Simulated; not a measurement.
# The substitutional impurity Tl_Al in AlN (F-43m) at charge 0, part 2 of 2

One charge state (0) of a substitutional impurity in AlN (F-43m), run in a cell of 54 host atoms with 1 Al taken out and 1 Tl put in.

Plane-wave PAW DFT, r2SCAN; relaxation and single points of a defect supercell.

So far: The starting structure; Geometry, r2SCAN.

## (3) Levels and charges at this geometry

Level of this step: plane-wave PAW DFT, r2SCAN; single point of a neutral defect supercell on the structure relaxed with r2SCAN; PAW set soft_1.

Defect states can disperse in a cell of this size, so the energy is taken again at a 2×2×2 shifted mesh, on the relaxed structure. This run also reports how far each state near the gap is spread, and the spin density at the nuclei.

The sampling is now a 2×2×2 shifted mesh.

Contents of q0_M2.point/input.yaml:

```yaml
crystal:
  checkpoint: "../q0_M2.relax.run"
  host: checkpoint
basis:
  ecutwfc: 500
  xc_grid: 2
hamiltonian:
  xc: r2scan
  pseudopotentials: { kind: paw, paw: { folder: soft_1 } }
kpoints:
  mp_grid: { grid: [2, 2, 2], shift: [0.5, 0.5, 0.5] }
magnetization:
  spin_polarized: true
  initial_magnetization: 2
  spin_locking: { lock_magnetization: hard }
scf:
  occupations: { method: fermi_dirac, width: 0.01 }
  max_iter: 80
output:
  forces: true
  eigenvalues: true
  charged_corrections:
    epsilon: 4.64
    static_epsilon: 8.51
    defect_position: [0.333333, 0.666667, 0.666667]
  eigenstates: { localisation: true }
  populations: true
  efg: {}
  band_densities: [{ bands: [v1, v1] }, { bands: [c1, c1] }]
  write_density: true
  write_potential: true
  volumetric_format: npy
  elf: true
checkpoint:
  read: "../q0_M2.relax.run"
  write: "../q0_M2.point.run"
  compress: false
  write_wavefunctions: false
  write_every: 100000
```

Command:

```console
$ dft run input.yaml --threads 4 --pin off --max-ram 7536MiB --backend cpu --events-out ev --progress --plain --runs-dir out
```

Numbers of over 12 decimals in the logs are rounded to 6 here.

The log of the run:

```text
[...]
crystal.checkpoint: the structure is that of <dir>, a `relax` run, at its step 7: its result, under r2scan at a charge of 0 e; 54 atoms read, 0 with a starting moment; crystal.structure_sha256 for this input is
Tl: output.efg is read without spin–orbit coupling, which moves field gradients at and beside such atoms by some per cent and up to a factor of two; PAW files take it under magnetization.noncollinear and magnetization.spin_orbit
[...]
Crystal: 54 atoms, lattice volume = 563.102 Å³
Basis set: ecut = 500 eV, 14331 PW (Γ), exchange–correlation on 144×144×144 points (8 copies of the dense FFT grid, shifted against one another)
Bands: 168, of which v1, the nominal top of the filled ones, is band 113 counted from 1 (112 counted from 0)
Symmetry: 1 space group operations
[...]
k-points: 4 of 8 (time reversal used)
[...]
Stability of the state it starts from, as read at its close in the collinear treatment: not read, because the mixer in use, unlike msr1, does not test its closes by its own steps (another_mixer); its run was given moments
Starting moments: Σ|m| = 2 μB on 54 of 54 sites; this step starts from the density that it was given
[...]
SCF iter  11: F=-35978.014769 eV  HF=-35978.014769 eV  |F-HF|=2.84e-10  |Δ(HF+E_count)|=   3.95e-8  Δρ=1.64e-6 (↑1.44e-6 ↓1.64e-6)  dr2=3.85e-8  dr2_τ=4.60e-10  dr2_m=9.29e-10  M=2.000 μB ∫|m|=2.169 μB  ethr=4.42e-11  ⟨swp⟩=16.6  Hψ=9362  notcnv=0
SCF 1 converged in 11 iterations: F = -35978.014769 eV  dr2 = 3.85e-8
[...]
this state was not tested for a lower state beside it, because the mixer in use, unlike msr1, does not test its closes by its own steps (another_mixer; see scf.mixing.algorithm and scf.lower_state_search)
SCF converged after 11 iterations
Magnetization: 2.0000 μB (114.0000 up, 112.0000 down)
Absolute magnetization: 2.1688 μB (∫|ρ↑−ρ↓|, with the PAW one-centre terms)
[...]
Per-site moments (μB) at R_I (Å): [(0.000146245, 0.779487), (0.00117919, 0.779424), (0.000151031, 0.779412), [... 51 left out ...]
Free energy (F): -35978.014769 eV
[...]
Internal energy: -35978.013964 eV  (E = F + TS)
E sigma→0 (E₀):  -35978.014366 eV
Entropy (-TS):   -0.000805 eV (-0.015 meV/atom)
Fermi energy:    9.236948 (↑ 11.076712, ↓ 7.770034) eV
[...]
--- Forces (eV/Å), atoms counted from 1 ---
  atom   1  Al     0.03191996     0.02651580     0.02930819
  atom   2  N     -0.05547387    -0.03515690    -0.03480814
  [... 15 atoms left out ...]
  atom  18  N     -0.04749047     0.00724428     0.00112553
  [... 6 atoms left out ...]
  atom  25  Al     0.07650123    -0.01926343     0.04429909
  [... 3 atoms left out ...]
  atom  29  Al     0.04733791     0.02986957     0.04966120
  atom  30  N     -0.04342228     0.01590313     0.07134291
  atom  31  Al     0.08398080     0.05213858    -0.12284138
  [... 1 atom left out ...]
  atom  33  Al     0.04965021     0.04923221     0.02278773
  atom  34  N     -0.04780840     0.06705332     0.02332873
  atom  35  Tl    -0.01136484    -0.16311307    -0.16180950
  atom  36  N      0.04571961     0.07890738     0.07281117
  [... 10 atoms left out ...]
  atom  47  Al    -0.00493844     0.03134282    -0.08034024
  [... 7 atoms left out ...]
  max |Σ_I F_I| component: 1.71e-2 eV/Å
--- PAW observables at the nuclei: V_zz in 10²¹ V/m², potentials from the cell's mean, atoms counted from 1 ---
  [... 34 lines on atoms farther from the defect left out ...]
  atom  18  N  V_zz =    +6.391922   η = 0.0003   by run symmetry: allowed
            electrostatic potential = -517.012487 V   contact ρ = 1413.838820 e/Å³   contact ρ_s (e/Å³): all electrons +1.899043, valence +2.629986
  [... 12 lines on atoms farther from the defect left out ...]
  atom  25  Al V_zz =    -0.929063   η = 0.7442   by run symmetry: allowed
[...]
atom  29  Al V_zz =    -0.928199   η = 0.4234   by run symmetry: allowed
[...]
atom  30  N  V_zz =    +2.336408   η = 0.1902   by run symmetry: allowed
[...]
atom  31  Al V_zz =    -0.962998   η = 0.5418   by run symmetry: allowed
[...]
atom  33  Al V_zz =    -0.919176   η = 0.4462   by run symmetry: allowed
[...]
atom  34  N  V_zz =    +2.331200   η = 0.1913   by run symmetry: allowed
[...]
atom  35  Tl V_zz =   +35.500233   η = 0.0599   by run symmetry: allowed
[...]
atom  36  N  V_zz =    +2.450718   η = 0.1530   by run symmetry: allowed
[...]
atom  47  Al V_zz =    -1.071459   η = 0.0339   by run symmetry: allowed
[...]
--- Band table (eV; the first three rows and the last of 8) ---
[...]
[... further k-points left out ...]
--- Löwdin populations: 54 sites ---
  site symbol       q [e]    m [muB]
     0     Al      1.8833     0.0010
     1      N      6.0454     0.0018
  [... 15 atoms left out ...]
    17      N      5.8287     0.7205
  [... 6 atoms left out ...]
    24     Al      1.8841    -0.0002
  [... 3 atoms left out ...]
    28     Al      1.8833    -0.0004
    29      N      5.9778     0.2233
    30     Al      1.8843    -0.0003
  [... 1 atom left out ...]
    32     Al      1.8833    -0.0003
    33      N      5.9780     0.2204
    34     Tl     12.4335     0.2931
    35      N      5.9807     0.2233
  [... 10 atoms left out ...]
    46     Al      1.8874    -0.0026
  [... 7 atoms left out ...]
  spilling = 0.007722 (of n_electrons = 226.000000)
--- Band densities, each state counted as filled ---
  window                                       electrons  max residual (eV)  cut levels
  bands: [v1, v1]                    1.000000 + 1.000000             2.0e-4           0
  bands: [c1, c1]                    1.000000 + 1.000000             1.9e-4           0
```

It took 2.1 min on 4 threads of Intel Xeon Platinum 8259CL at 2.50GHz (Skylake/Cascade Lake), shared host; peak memory 3.1 GiB; 7.5 min of CPU time.

Reading the cycles: dr2 is the Hartree energy of the density residual (eV), the measure of convergence; HF is the Harris–Foulkes estimate of the energy, which meets the free energy F at convergence.

Under r2SCAN at a 2×2×2 shifted mesh the largest force component on this structure is 0.18 eV/Å, so it isn't at rest in these settings.

From eigenstates.tsv, first k-point; energies on the run's zero. The participation number counts the atoms that a state is spread over, of 54; bands count from 0.

| spin | band | energy (eV) | occupation | participation | largest share on | share |
| --- | --- | --- | --- | --- | --- | --- |
| down | 106 | 6.799 | 1.00 | 25.5 | N54 | 0.09 |
| down | 107 | 6.801 | 1.00 | 21.6 | N42 | 0.13 |
| down | 108 | 6.896 | 1.00 | 28.7 | N38 | 0.05 |
| down | 109 | 6.916 | 1.00 | 29.4 | N38 | 0.06 |
| down | 110 | 7.324 | 1.00 | 6.5 | N36 | 0.34 |
| down | 111 | 7.738 | 0.96 | 7.0 | N30 | 0.24 |
| down | 112 | 8.300 | 0.00 | 5.6 | N18 | 0.37 |
| down | 113 | 11.516 | 0.00 | 10.7 | Tl35 | 0.19 |
| down | 114 | 12.183 | 0.00 | 48.4 | Al9 | 0.03 |
| down | 115 | 12.296 | 0.00 | 47.8 | Al9 | 0.04 |
| down | 116 | 12.305 | 0.00 | 48.5 | Al9 | 0.03 |
| up | 108 | 6.791 | 1.00 | 22.7 | N36 | 0.11 |
| up | 109 | 6.856 | 1.00 | 27.4 | N38 | 0.06 |
| up | 110 | 6.877 | 1.00 | 24.4 | N36 | 0.12 |
| up | 111 | 7.138 | 1.00 | 14.6 | N18 | 0.14 |
| up | 112 | 7.342 | 1.00 | 8.1 | N30 | 0.21 |
| up | 113 | 10.413 | 1.00 | 7.3 | Tl35 | 0.27 |
| up | 114 | 12.123 | 0.00 | 49.3 | Tl35 | 0.03 |
| up | 115 | 12.251 | 0.00 | 47.7 | Tl35 | 0.04 |
| up | 116 | 12.253 | 0.00 | 48.5 | Al9 | 0.03 |
| up | 117 | 12.515 | 0.00 | 46.6 | Tl35 | 0.06 |
| up | 118 | 12.900 | 0.00 | 46.5 | Tl35 | 0.05 |

Under r2SCAN at the first k-point of a 2×2×2 shifted mesh, the highest filled state is spin up, spread over 7 of 54 atoms, and the lowest empty one, 2.11 eV below it, is spin down, spread over 6 of 54 atoms.

Löwdin populations of the atoms near the centre, and their excess over far atoms of the same element, which can also hold differences between inequivalent host sites (the log counts sites from 0):

| atom | distance from the centre (Å) | electrons | excess |
| --- | --- | --- | --- |
| Tl35 | 0.02 | 12.433 | - |
| N34 | 2.19 | 5.978 | -0.067 |
| N30 | 2.19 | 5.978 | -0.067 |
| N36 | 2.20 | 5.981 | -0.065 |
| N18 | 2.41 | 5.829 | -0.217 |
| Al29 | 3.12 | 1.883 | 0.000 |
| Al33 | 3.12 | 1.883 | 0.000 |
| Al25 | 3.12 | 1.884 | 0.001 |

The largest moments in the atoms' spheres: N18 0.52, N30 0.17, N36 0.17, N34 0.17, Tl35 0.10, N42 0.07 μB.

Isotropic hyperfine couplings from the contact spin densities (Fermi contact term with core polarisation, no dipolar part), the largest:

| atom | isotope | distance from the centre (Å) | contact spin density (e/Å³) | A (MHz) |
| --- | --- | --- | --- | --- |
| Tl35 | 205Tl | 0.02 | 144 | 27986.4 |
| N18 | 14N | 2.41 | 1.90 | 45.5 |
| N36 | 14N | 2.20 | 0.930 | 22.3 |
| N30 | 14N | 2.19 | 0.908 | 21.7 |
| N34 | 14N | 2.19 | 0.901 | 21.6 |
| Al13 | 27Al | 3.16 | -0.167 | -14.4 |
| Al5 | 27Al | 3.17 | -0.166 | -14.4 |
| Al17 | 27Al | 3.17 | -0.159 | -13.7 |
| Al31 | 27Al | 3.12 | -0.0491 | -4.2 |
| Al23 | 27Al | 3.13 | -0.0488 | -4.2 |

Spin density in the ac plane at fractional y = 0.667, through the centre, with atoms of Al and Tl within 0.45 Å of it.

Ten even steps from '_' (-0.043 e/Å³) to '@' (0.065 e/Å³), each cell a mean:
```
----============------========--============--------
----============------============----====----------
----====++++++==--------============----==----======
--++**++++####**============================--======
--**@@%%**##@@@@**==++**======================------
--==@@@@####%%%%##====****================++====----
----++##**##**==::======++==--====================--
----==++**##%%--__::++++====------========--========
--======++##@@##----**##++==------========----======
==========**%%@@##==++****====----========----======
============++****======++==========================
==================--================================
================----++**++==----====================
--==============----==**++==------==================
================------========----==================
==================------============================
====================================================
==========================================--========
==========================================----======
==========================================----======
==============================--====================
================================----======++========
==================================------==++++======
--================================================--
```
Columns run along a (9.3 Å), rows up along c (9.3 Å). Atoms in or near the plane, at fractional coordinates: Al at (0.99, 0.01), Al at (0.00, 0.33), Al at (0.99, 0.67), Al at (0.33, 0.00), Al at (0.33, 0.33), Tl at (0.33, 0.67), Al at (0.66, 0.00), Al at (0.67, 0.33), Al at (0.67, 0.67).

ELF in the ac plane at fractional y = 0.667, through the centre, with atoms of Al and Tl within 0.45 Å of it. It is the smooth field of the valence electrons, not physical close to the nuclei.

Ten even steps from '_' (0.02) to '@' (0.83), each cell a mean:
```
____..--====--________..--====::________::==--::..__
++--..............::==--::........::----::..__..::==
@@@@**::........--##@@@@##--..__--##@@@@##--....--##
@@@@%%==..--==--::++%%@@@@##==..--##@@@@@@##--..--##
@@@@%%==..--++++----**@@@@@@##--::##@@@@@@@@##--::##
%%@@%%==..--====------**@@@@@@++..==%%@@@@@@@@**..--
--####==..----..__..----**%%@@++____==@@@@@@@@##..__
__..----..--==..____::----++**==__..__==%%%%%%##..__
______....--++--____..==--::::::________::==++==..__
::----::..::====--::::==--::__....::----::..........
%%@@%%**--..::----------::..__..--##%%@@##==..__..++
%%@@@@@@##--....::--------::....==##@@@@@@%%++....++
%%@@@@@@@@##--..--++######**==..--##@@@@@@@@%%==..==
**@@@@@@@@@@++..::**@@@@@@@@%%--..++@@@@@@@@@@##::..
..##@@@@@@@@**____--%%@@@@@@@@++____++@@@@@@@@%%::__
....**%%%%%%**______--%%@@@@@@++______==%%%%%%##::__
____..--==++--________--******==________::==++==..__
::--::::........::::::::::::::....::::::::........::
%%@@%%**--..__::**%%@@##==..____::**%%@@##==..__..==
%%@@@@@@##--..::**@@@@@@%%++::__--##@@@@@@%%++::..++
%%@@@@@@@@##--::**@@@@@@@@@@**..::##@@@@@@@@%%==..==
##@@@@@@@@@@++..--%%@@@@@@@@%%--..++@@@@@@@@@@##....
..##@@@@@@@@**____--%%@@@@@@@@==____++@@@@@@@@%%..__
....**%%%%%%**______::##%%%%%%==__..__==%%%%%%**..__
```
Columns run along a (9.3 Å), rows up along c (9.3 Å). Atoms in or near the plane, at fractional coordinates: Al at (0.99, 0.01), Al at (0.00, 0.33), Al at (0.99, 0.67), Al at (0.33, 0.00), Al at (0.33, 0.33), Tl at (0.33, 0.67), Al at (0.66, 0.00), Al at (0.67, 0.33), Al at (0.67, 0.67).

Valence density in the ac plane at fractional y = 0.667, through the centre, with atoms of Al and Tl within 0.45 Å of it. It is the smooth field of the valence electrons, not physical close to the nuclei.

Ten steps, logarithmic in the rise over the least value, from '0' (0.1 e/Å³) to '9' (6.1 e/Å³), each cell a mean:
```
00122221001222221001222221
32211111222221112222211123
44321111234432112344321123
55432222234553212355532123
55433344434565322356654223
44433467754555432345665322
23333578986444431134555321
01222479998533320013444310
00111257998642221001222210
22211135788642111222211112
34432112456532002344321012
45543211234432112345542112
45665321234543212356654212
35665431234555321345665322
23555431124555431134555420
01344331002444431013444320
00122221001233321001222221
22221111222221112222211112
34432001344321012344321012
45543211345543112345542112
45665322346654312356654212
35665431245665421345665321
13555431024555420134555320
01344331002344320013343320
```
Columns run along a (9.3 Å), rows up along c (9.3 Å). Atoms in or near the plane, at fractional coordinates: Al at (0.99, 0.01), Al at (0.00, 0.33), Al at (0.99, 0.67), Al at (0.33, 0.00), Al at (0.33, 0.33), Tl at (0.33, 0.67), Al at (0.66, 0.00), Al at (0.67, 0.33), Al at (0.67, 0.67).

From the caveats of place-levels on the r2SCAN run of this state at a 2×2×2 shifted mesh, each cut to its opening words:

- charge 0 (2 μB): its alignment with the host at atomic sites is doubtful: the mean over the far sites moves by +0.1836 eV from their farther parts to their nearer, more than [...]
- charge 0 (2 μB): its moments are held at its close (magnetization.spin_locking), by a field of 1.451 eV a Bohr magneton, and its energy and levels are of the state that this [...]
- charge 0 (2 μB): flagged: stability check not made

## (4) Summary of results

```
charge                                                                 : 0
total moment                                                           : 2.00 μB, locked in the input
energy over the lowest state of this charge, uncorrected               : 3.71 eV
energy gained in the first finished relaxation of this state as set up : 6.67 eV, from the randomly displaced start
largest displacement from the ideal sites                              : 0.51 Å
neighbours of Tl35                                                     : N 2.20, N 2.20, N 2.20, N 2.38, Al 3.12, Al 3.12, Al 3.12, Al 3.13, Al 3.13, Al 3.13, Al 3.14, Al 3.14, Al 3.15, Al 3.15 Å
move of Tl35 off its site                                              : 0.02 Å
highest filled state at the first k-point                              : spin up, spread over 7 of 54 atoms
lowest empty state at the first k-point                                : 2.11 eV below it, spin down, spread over 6 of 54 atoms
largest moment in an atom's sphere                                     : 0.52 μB on N18
```

**Reading.** At charge 0 the cell relaxes by 6.67 eV from its start (a figure that depends in part on that start) in its first finished relaxation; after the last one (r2SCAN) atoms stand up to 0.51 Å from the ideal sites; at the first k-point the highest filled state is spread over 7 of 54 atoms and the lowest empty one lies 2.11 eV below it. place-levels (r2SCAN) holds charge 0 at 0 μB (lowest) and 2 μB (3.71 eV over the lowest), and puts (+1/0) at -0.01 eV and (0/−1) at 4.19 eV (with band filling) above the valence top, with a gap of 3.92 eV. Another run of this charge, with another spin or start, lies 3.71 eV lower under r2SCAN at a 2×2×2 shifted mesh, so this is not the ground state. The energy fell by 6.665 eV from the randomly displaced start; against the sites as typed, N18 ends farthest off, by 0.51 Å, once the mean shift is taken out. Keep in mind: r2SCAN makes the gap too small and tends to spread out bound carriers; spin–orbit coupling, which can matter with heavy atoms, is left out; force components of up to 0.18 eV/Å remain in a run at the final settings.

[Logs are printed without paths, hosts, clocks, repeated set-up lines and the standing remarks that a program may print on its own settings, such as how far it seeks lower states.]

[Hosts, paths, dates, database ids (printed as entryN), source tags and the programs' standing remarks are cut or masked in the printed files.]

[A defect's name tells the site on which it was built; relaxed atoms can leave that site.]

[For some hosts the program warned that the k-mesh of the response run may be too coarse for force constants and the static dielectric constant; such warnings are not shown here.]
